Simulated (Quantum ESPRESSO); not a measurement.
# LiCl: pressure against volume, fitted and tested on a withheld row

The database entry behind the starting cell differs from later determinations by our own check (0.1 to 0.3 % short, probably kX units), so it need not match the best structure at ambient conditions.

System: LiCl, 1 Li and 1 Cl in the cell, space group Fm-3m. From the study “LiCl (Fm-3m): from Born charge to LO-TO splitting”.

Method: DFT LDA, scalar-relativistic, plane waves, PseudoDojo norm-conserving pseudopotentials (Quantum ESPRESSO 7.5). Settings shared by all rows: cutoff 81 Ry, 8×8×8 k-mesh, fixed occupations, SCF threshold 1.00e-12 Ry.

Each row is one run; the cell is scaled evenly and the fractional positions agree within 0.0002.

The table, with one value held back (times on 4 MPI ranks of Arm Neoverse V1, shared host):

```tsv
volume (Å³/atom)	pressure (GPa)	time
14.376	2.891	3.5 s
14.835	1.327	3.5 s
15.294	?	3.6 s
15.753	-1.136	3.5 s
16.211	-2.100	3.8 s
```

Q: Fit the rows given and predict the pressure at volume = 15.294 Å³/atom.

**Law.** The bulk modulus is B = −dP/d ln V, and it changes with volume, so the pressure is fitted as a parabola in u = ln(V/15.294). In symbols, P = c0 + c1 u + c2 u², with pressure in GPa.

**Fit.** Least squares on 4 rows gives c0 = -0.0042227, c1 = -41.1617 and c2 = 89.8253.

```tsv
volume (Å³/atom)	u	computed	fit	computed − fit
14.376	-0.0619	2.891	2.8879	0.0031
14.835	-0.030471	1.327	1.3334	-0.0064
15.753	0.02957	-1.136	-1.1428	0.0068
16.211	0.058229	-2.100	-2.0965	-0.0035
```

At V = 15.294, where u = 0, the slope gives B = −dP/d ln V = 41.2 GPa. The fit crosses zero pressure at u = -1.0e-4, V = 15.29 Å³/atom.

**Prediction.** At volume = 15.294 Å³/atom, u = 0, so the law predicts -0.0042 GPa. The computed value is -0.003 GPa, 0.0012 above the prediction. The row lies between fitted rows, so this is an interpolation.

[Host names and launcher messages were left out of these logs when they were recorded.]

[Logs are printed without paths, hosts, clocks, repeated set-up lines and the standing remarks that a program may print on its own settings, such as how far it seeks lower states.]

[Hosts, paths, dates, database ids (printed as entryN), source tags and the programs' standing remarks are cut or masked in the printed files.]
